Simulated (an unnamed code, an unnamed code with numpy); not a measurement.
# NaC: gap against V/V0, fitted and tested on a withheld row

System: NaC, 2 Na and 2 C in the cell, space group Immm. Cell as run: a = 4.677, b = 4.677, c = 4.677 Å, angles 127.0, 109.0, 94.2°, 4 atoms. From the study “NaC: band edges against volume”.

Method: DFT PBE, scalar-relativistic, plane waves, PAW (unnamed code). Settings shared by all rows: cutoff 420 eV, 8×8×8 k-mesh. Semilocal functionals usually give gaps that are too small, and light masses that are too light along with them.

Computed values, one withheld:

```
V/V0  gap (eV)
0.85         ?
 0.9    3.4069
0.94    3.4500
0.97    3.4774
1.03    3.5231
1.06    3.5414
```

**Question.** Choose a law, fit it, and give the withheld gap (V/V0 = 0.85).

**Law.** While the same band edges bound the gap, it moves smoothly with the deformation; a parabola in u = ln(V/0.97) holds the slope and its change. In symbols, E_g = c0 + c1 u + c2 u², with gap in eV.

**Fit.** Least squares on 5 rows gives c0 = 3.47756, c1 = 0.840429 and c2 = -1.36398.

```
V/V0          u  computed      fit  computed − fit
 0.9  -0.074901    3.4069  3.40696        -0.00006
0.94  -0.031416    3.4500  3.44981         0.00019
0.97          0    3.4774  3.47756        -0.00016
1.03   0.060018    3.5231  3.52309         0.00001
1.06   0.088728    3.5414  3.54139         0.00001
```

The slope at u = 0 is 0.84 eV per unit of ln V, the volume deformation potential of the gap.

**Prediction.** At V/V0 = 0.85, u = -0.13206, so the law predicts 3.34279 eV. The computed value is 3.3412 eV, 0.00159 below the prediction (under 0.1 % of it). The row lies beyond the fitted rows, so this is an extrapolation. The miss is 14 times the rms residual of the fit, 0.00011.

Measured cost of this study's runs, whether or not they are used above (unnamed code, PBE, NaC, 4 atoms, cutoff 420 eV), all on 4 threads of Intel Xeon Platinum 8259CL at 2.50GHz (Skylake/Cascade Lake), shared host:

| run | k-mesh | dense mesh | runs | wall time |
| --- | --- | --- | --- | --- |
| SCF | 6×6×6 | – | 1 | 1.1 s |
| cell relaxation | 6×6×6 | – | 1 | 6.2 s |
| cell relaxation | 8×8×8 | – | 8 | 6.3 to 18 s each |
| SCF, dense-mesh levels and bands, from a saved state | 8×8×8 | 12×12×12 | 6 | 5.7 to 7.4 s each |
| SCF and states at listed k-points, from a saved state | 8×8×8 | – | 6 | 3.6 to 5.9 s each |

[Launcher and loader lines and one remark on files are left out of these logs.]

[Logs are printed without paths, hosts, clocks, repeated set-up lines and the standing remarks that a program may print on its own settings, such as how far it seeks lower states.]

[Hosts, paths, dates, database ids (printed as entryN), source tags and the programs' standing remarks are cut or masked in the printed files.]
